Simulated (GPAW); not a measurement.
# Bands by layer and vacuum level of the (111) face of fcc Al (6-atom slab), part 3 of 4

Aim: the bands that angle-resolved photoemission would see on the (111) face of fcc Al (6-atom slab), and the vacuum level.

From the literature, measured:
- Work function, clean Al(111): 4.24 eV (quoted literature experimental value). Quoted in “Microstructure, Corrosion and Mechanical Properties of TiC Particles/Al-5Mg Composite Fillers for Tungsten Arc Welding of 5083 Aluminum Alloy”, 2019, pmc:6766326.

GPAW 26.7.0; DFT, PBEsol, PAW datasets of GPAW, plane waves, scalar-relativistic.

So far, work function, upper face (eV): step 3 (relaxation) 4.21.

## (4) Layer-resolved bands, DOS and potential

This is the main run. States are solved along the surface zone's path and weighed by where they lie along the normal, since photoemission sees the top layers.

run.py reads:

```python
import json
import numpy as np
from ase import Atoms
from ase.parallel import paropen
from gpaw import GPAW, PW, FermiDirac, Mixer, MixerDif, setup_paths

setup_paths.insert(0, '.')
atoms = Atoms(['Al', 'Al', 'Al', 'Al', 'Al', 'Al'],
              cell=[[2.863507, 0.0, 0.0], [1.431753, 2.47987, 0.0], [0.0, 0.0, 27.690217]],
              scaled_positions=[[-0.0, -0.0, 0.708901], [0.333333, 0.333333, 0.62479], [0.666667, 0.666667, 0.542218], [0.0, 0.0, 0.457782], [0.333333, 0.333333, 0.375213], [0.666667, 0.666667, 0.291105]],
              pbc=(True, True, True))
params = dict(mode=PW(420),
              xc='PBEsol',
              kpts={'size': (18, 18, 1), 'gamma': True},
              occupations=FermiDirac(0.05),
              nbands=-8,
              maxiter=200,
              txt='gs.txt',
              mixer=Mixer(0.05, 8, 80))
atoms.calc = calc = GPAW(**params)
atoms.get_potential_energy()
ef = calc.get_fermi_level()
nk, ns = len(calc.get_ibz_k_points()), calc.get_number_of_spins()
out = dict(free=atoms.get_potential_energy(force_consistent=True), ef=ef, nel=calc.get_number_of_electrons(), cell=atoms.cell[:], frac=atoms.get_scaled_positions(wrap=False),
           eig=[[calc.get_eigenvalues(k, s) for k in range(nk)] for s in range(ns)], forces=atoms.get_forces(apply_constraint=False))
out['v'] = calc.get_electrostatic_potential().mean(axis=(0, 1))
out['site_potential'] = calc.get_atomic_electrostatic_potentials()
dos = calc.dos(shift_fermi_level=False)
e = ef + np.arange(-30, 12, 0.05)
out['e'], out['dos'] = e - ef, dos.raw_dos(e, width=0.15)
kpts = [[-0.333333, 0.333333, 0.0], [-0.366667, 0.316667, 0.0], [-0.4, 0.3, 0.0], [-0.433333, 0.283333, 0.0], ..., [-0.35, 0.3, 0.0]]  # list cut here
bands = calc.fixed_density(kpts=kpts, symmetry='off', txt='bands.txt', convergence={'bands': -2})
out['band_e'] = [[bands.get_eigenvalues(k, s) for k in range(len(kpts))] for s in range(ns)]
bands.write('bands.gpw', mode='all')
with paropen('out.json', 'w') as f:
    json.dump(out, f, default=lambda a: a.tolist())
```

On the command line:

```sh
$ gpaw-setup -f PBEsol Al > setup.log
$ OMP_NUM_THREADS=1 mpirun -n 4 gpaw python run.py > run.log
```

Numbers of over 12 decimals in the logs are rounded to 6 here.

Log:

```text
__  _  _
 | _ |_)|_||  |
 |__||  | ||/\| - 26.7.0

units:  Angstrom and eV
cores:  4
OpenMP: True

Versions:

Paths:

Git-hashes:

OMP_NUM_THREADS: 1

Environment variables:
  GPAW_CPUPY:          False
  GPAW_DEBUG:          False
  GPAW_MPI_BACKEND:    cgpaw
  GPAW_MPI_OPTIONS:    None
  GPAW_NO_C_EXTENSION: False
  GPAW_NO_GPU_MPI:     False
  GPAW_TRACE:          False
  GPAW_USE_GPUS:       False

Input parameters:
  mode=PW(ecut=420.0),
  kpts=MonkhorstPack(size=(18, 18, 1), gamma=True),
  maxiter=200,
  mixer=Pulay(name='pulay', nmaxold=8, beta=0.05, weight=80, sigma=0.015, g_ss=None),
  nbands=-8,
  occupations=Occupations(name='fermi-dirac', width=0.05, fixmagmom=False),
  xc=XC(name='PBEsol')

Diagonalizing LCAO Hamiltonian
Converting LCAO to pw mode

       Al

           Al

               Al

       Al

           Al

               Al

Atoms  # Å, Bohr magnetons
|   | symbol |        x |        y |         z |    initial magnetic moments |
|---|--------|----------|----------|-----------|-----------------------------|
| 0 |     Al | 0.000000 | 0.000000 | 19.629623 | ( 0.0000,  0.0000,  0.0000) |
| 1 |     Al | 1.431752 | 0.826623 | 17.300571 | ( 0.0000,  0.0000,  0.0000) |
| 2 |     Al | 2.863508 | 1.653247 | 15.014134 | ( 0.0000,  0.0000,  0.0000) |
| 3 |     Al | 0.000000 | 0.000000 | 12.676083 | ( 0.0000,  0.0000,  0.0000) |
| 4 |     Al | 1.431752 | 0.826623 | 10.389729 | ( 0.0000,  0.0000,  0.0000) |
| 5 |     Al | 2.863508 | 1.653247 |  8.060761 | ( 0.0000,  0.0000,  0.0000) |

Unit cell  # Å
| periodic |        x |        y |         z |   lengths |    angles |
|----------|----------|----------|-----------|-----------|-----------|
|      yes | 2.863507 | 0.000000 |  0.000000 |  2.863507 | 90.000000 |
|      yes | 1.431753 | 2.479870 |  0.000000 |  2.863507 | 90.000000 |
|      yes | 0.000000 | 0.000000 | 27.690217 | 27.690217 | 60.000011 |

Number of symmetries: 1
Symmetry operations  # r_c * U_cc + t_c -> r_c
|   | kind |            matrix            |
|---|------|------------------------------|
| 0 |  E   |  1, 0, 0,  0, 1, 0,  0, 0, 1 |

BZ-sampling:
  Number of BZ points: 324
  Number of IBZ points: 164

  Monkhorst-Pack size: [18, 18, 1]
  Monkhorst-Pack shift: [0.027778, 0.027778, 0.0]

K-points  # in reciprocal-cell coordinates
|     |                                coordinates |     weight |
|-----|--------------------------------------------|------------|
|   0 | ( -0.00000000,  -0.00000000,   0.00000000) | 0.00308642 |
|   1 | ( -0.00000000,   0.05555556,   0.00000000) | 0.00617284 |
|   2 | ( -0.00000000,   0.11111111,   0.00000000) | 0.00617284 |
|   3 | ( -0.00000000,   0.16666667,   0.00000000) | 0.00617284 |
|   4 | ( -0.00000000,   0.22222222,   0.00000000) | 0.00617284 |
|   5 | ( -0.00000000,   0.27777778,   0.00000000) | 0.00617284 |
|   6 | ( -0.00000000,   0.33333333,   0.00000000) | 0.00617284 |
|   7 | ( -0.00000000,   0.38888889,   0.00000000) | 0.00617284 |
|   8 | ( -0.00000000,   0.44444444,   0.00000000) | 0.00617284 |
|   9 | ( -0.00000000,   0.50000000,   0.00000000) | 0.00308642 |
| ... |                                            |            |
| 163 | (  0.50000000,   0.50000000,   0.00000000) | 0.00308642 |

Plane wave coefficients: 3876
Cutoff: 420.0 eV

Spin-components: 1 (collinear spins)
Bands:           17
Projectors:      30
Spin-degeneracy: 2
Datatype:        complex128

  Storage: CPU
  Wave functions: 171_696_192 bytes (42_924_048 per core)
  Projectors: 201_995_520 bytes (50_498_880 per core)

Parallelization:
  kpt:    4
  domain: 1
  band:   1

Density:
  Valence electrons: 18.0
  Components: 1
  Grid points: [ 14  14 135]
  Charge: 0.0  # |e|

Potential:
  Grid points: [ 14  14 135]

species:
  Al:
    name:    Aluminium
    Z:       13.0
    valence: 3
    core:    10
    charge:  0.0  # [|e|]
    compensation charges:
      type: gauss
      rc: 0.34  # [Å]
      lmax: 2
    cutoffs:
      filter: 1.91  # [Å]
      core: 2.36  # [Å]
    projectors
    | kind |    occ | energy [eV] | rcut [Å] |
    |------|--------|-------------|----------|
    |   3s |  2.000 |      -7.715 |    1.085 |
    |   3p |  1.000 |      -2.689 |    1.085 |
    |    s |        |      19.497 |    1.085 |
    |    p |        |      24.522 |    1.085 |
    |    d |        |       0.000 |    1.085 |

    Using partial waves for Al as LCAO basis

Reference energy: -39540.766361  # eV

eigensolver:
  PPCG
  Converge bands: occupied
  niter=2

density mixing:
  Pulay-Mixer
  Linear mixing parameters: 0.05
  Old densities: 8
  Fourier metric: weight=80, sigma=0.015

occupation numbers:
  Fermi-Dirac:
    width: 0.0500  # eV

poisson solver:
  ecut: 3360.0  # eV

xc functional:
  name: PBEsol with 2 nearest neighbor stencil

Initialization done in: 4.060 s

convergence criteria:
- Maximum [total energy] change in last 3 cyles: 0.0005 eV / valence electron
- Maximum integral of absolute [dens]ity change: 0.0001 electrons / valence electron
- Maximum integral of absolute [eigenst]ate change: 4e-08 eV^2 / valence electron
maximum number of iterations: 200

SCF iterations
|iter     |     time |      energy | eigst |  dens |
|---------|----------|-------------|-------|-------|
|iter:   1|       0s |  -23.885921 | -0.15 |       |
|iter:   2|       8s |  -23.762049 | -1.59 | -0.90 |
|iter:   3|      16s |  -23.728104 | -2.84 | -0.96 |
|iter:   4|      24s |  -23.666895 | -2.75 | -0.98 |
|iter:   5|      31s |  -23.648222 | -2.89 | -1.11 |
|iter:   6|      39s |  -23.658600 | -3.02 | -1.38 |
|iter:   7|      47s |  -23.672141 | -3.63 | -1.69 |
|iter:   8|      55s |  -23.643309 | -3.30 | -1.75 |
|iter:   9|      63s |  -23.642148 | -4.40 | -2.24 |
|iter:  10|      71s |  -23.641867c| -4.77 | -2.38 |
|iter:  11|      79s |  -23.641869c| -5.90 | -3.00 |
|iter:  12|      86s |  -23.641905c| -5.90 | -3.05 |
|iter:  13|      94s |  -23.641902c| -6.94 | -3.58 |
|iter:  14|     100s |  -23.641902c| -7.52c| -3.74 |
|iter:  15|     104s |  -23.641903c| -7.62c| -3.78 |
|iter:  16|     108s |  -23.641903c| -7.76c| -3.86 |
|iter:  17|     116s |  -23.641904c| -7.55c| -3.92 |
|iter:  18|     120s |  -23.641904c| -8.05c| -4.35c|

Converged in 18 steps
SCF loop duration: 128.063 s (7.115 s/step)
Energy contributions relative to reference atoms: (reference = -39540.766361)

Energy contributions:
  Kinetic:          21.422666
  Coulomb:         -11.241604
  Zero:             -0.032189
  External:          0.000000
  Xc:              -33.779143
  Entropy:          -0.023267
  Spinorbit:         0.000000
  ----------------------------
  Free energy:     -23.653538
  Extrapolated:    -23.641904

dipole moment: (-14.728744, -8.503646, -0.000038)  # |e|*Ang

Fermi level: 1.553
Eigenvalues  # (at kpt = [-0.000, -0.000, 0.000])
| band index |      eig [eV] | occ [0-2] |
|------------|---------------|-----------|
|          0 |        -9.418 |     2.000 |
|          1 |        -8.918 |     2.000 |
|          2 |        -8.038 |     2.000 |
|          3 |        -6.972 |     2.000 |
|          4 |        -5.528 |     2.000 |
|          5 |        -3.803 |     2.000 |
|          6 |        -2.109 |     2.000 |
|          7 |         0.021 |     2.000 |
|          8 |         2.134 |     0.000 |
|          9 |         4.026 |     0.000 |
|         10 |         5.179 |     0.000 |
|         11 |         6.011 |     0.000 |
|         12 |         6.064 |     0.000 |
|         13 |         7.805 |     0.000 |
|         14 |         7.864 |     0.000 |
|         15 |        10.205 |     0.000 |
|         16 |        10.225 |     0.000 |

No gap
No difference between direct/indirect transitions

Forces  # eV/Ang
|        x |        y |        z |
|----------|----------|----------|
| -0.00000 | -0.00000 |  0.00464 |  # Al   0
|  0.00000 |  0.00000 |  0.04777 |  # Al   1
| -0.00000 | -0.00000 | -0.09238 |  # Al   2
| -0.00000 | -0.00000 |  0.09240 |  # Al   3
|  0.00000 |  0.00000 | -0.04754 |  # Al   4
| -0.00000 | -0.00000 | -0.00491 |  # Al   5

Force computation time: 1.005  # s

timing:  # [seconds]
  Total:  165.217  # ━━━━━━━━━━━━━━━━━━━━━━━━━━━━━━━━━━━━━━━━━━━━━━━━━━━━━━━━
  Init:     3.269  # ━
  SCF:    128.063  # ━━━━━━━━━━━━━━━━━━━━━━━━━━━━━━━━━━━━━━━━━━━╸
  Forces:   1.005  # ╸

Max RSS: 308.930  # MiB
```

Run time: 2.8 min. Hardware: 4 MPI ranks of Arm Neoverse N1, shared host; 11 min of CPU time.

Numbers from this step:

```yaml
free_energy: -23.65 eV
fermi_energy: 1.553 eV
work_function_upper_face: 4.139 eV
work_function_lower_face: 4.139 eV
dos_at_the_fermi_level: 2.828 states/eV/cell
```

A(k,E), total over k along the path and E. Zero: Fermi level.

Ten even steps from '0' (0.02 eV⁻¹) to '9' (4.95 eV⁻¹), each cell a mean:
```
534453001210001210232121013224
434653000022222100031223555335
124451200000000000122322211421
134530120000000001223221001442
655530012000000011013331124645
245411001210001210013313443243
568301000122222100023223321265
875110200000100000111321012357
683020120000000001102332233347
951101011000000012012322333358
831101001200000120020333323549
432110200122222100110243355365
222120120001110001101155533651
021201011000000012001134356620
023111002200000120010126666200
012210200121112200111125641000
002111110001221001202222100000
002211021000000002011130000000
000221102100000120021220000000
000221200221012200212300000000
000132120012221001122200000000
000021212000000011122100000000
```
Columns: k along the path (Å⁻¹) from 0 to 3.46; rows upwards: E (eV) from -7.7 to 1.19.

A(k,E), top over k along the path and E. Zero: Fermi level.

Values in eV⁻¹, 12 rows by 16 columns, each cell a mean:
```
0.76 0.85 0.87 0.14 0.16 0.37 0.32 0.35 0.30 0.13 0.57 0.35 0.44 0.61 0.65 0.79
0.37 0.80 0.57 0.30 0.07 0.06 0.13 0.09 0.05 0.22 0.48 0.52 0.45 0.29 0.48 0.39
0.87 0.91 0.37 0.09 0.33 0.09 0.05 0.05 0.23 0.24 0.34 0.53 0.37 0.44 0.89 0.82
0.86 0.89 0.22 0.18 0.09 0.35 0.37 0.38 0.22 0.06 0.38 0.52 0.56 0.52 0.35 0.90
1.31 0.43 0.23 0.25 0.11 0.05 0.08 0.06 0.05 0.26 0.19 0.52 0.42 0.43 0.57 1.08
1.07 0.31 0.20 0.17 0.31 0.14 0.05 0.07 0.29 0.19 0.26 0.49 0.54 0.52 0.71 1.21
0.48 0.28 0.24 0.26 0.10 0.30 0.37 0.36 0.16 0.22 0.17 0.42 0.76 0.80 0.89 0.74
0.27 0.36 0.26 0.14 0.31 0.08 0.07 0.06 0.20 0.22 0.24 0.26 0.84 1.02 0.83 0.12
0.07 0.44 0.23 0.27 0.12 0.35 0.33 0.35 0.24 0.15 0.25 0.33 0.62 0.51 0.12 0.03
0.02 0.33 0.33 0.22 0.26 0.07 0.11 0.08 0.12 0.30 0.24 0.40 0.19 0.06 0.03 0.02
0.01 0.15 0.40 0.26 0.22 0.34 0.18 0.26 0.34 0.18 0.32 0.41 0.05 0.02 0.02 0.01
0.01 0.03 0.40 0.29 0.24 0.10 0.27 0.18 0.12 0.28 0.37 0.21 0.02 0.01 0.01 0.01
```
Columns: k along the path (Å⁻¹) from 0 to 3.46; rows upwards: E (eV) from -7.7 to 1.19.

A(k,E), middle over k along the path and E. Zero: Fermi level.

Ten even steps from '0' (0.01 eV⁻¹) to '9' (1.88 eV⁻¹), each cell a mean:
```
324443000110000110222121013123
223543000012121000021112445223
113351100000000000121212211410
122430010000000001122221000431
433530001000000011022221012433
234511001100000110012212332233
558301000011111000013122210155
766110100000000000111211001256
482010010000000001102321122345
761101011000000011001222233355
931101001100000110010423323439
521100100121112100100133344257
221010010001110001101054422471
021101011000000011001133235820
032111001100000110010124578200
012110100121112100111127852000
002111010001110000102122100000
002211010000000001011121000000
000221101000000010021130000000
000211100110001100211300000000
000121120001111001111200000000
000031112000000011112100000000
```
Columns: k along the path (Å⁻¹) from 0 to 3.46; rows upwards: E (eV) from -7.7 to 1.19.

(Continued in part 4 of 4.)

[Logs are printed without paths, hosts, clocks, repeated set-up lines and the standing remarks that a program may print on its own settings, such as how far it seeks lower states.]

[Hosts, paths, dates, database ids (printed as entryN), source tags and the programs' standing remarks are cut or masked in the printed files.]

[Maps of the electrostatic potential energy from the unnamed code leave out the sawtooth potential of an applied field or a dipole correction, so their vacuum need not be flat; work functions include it.]
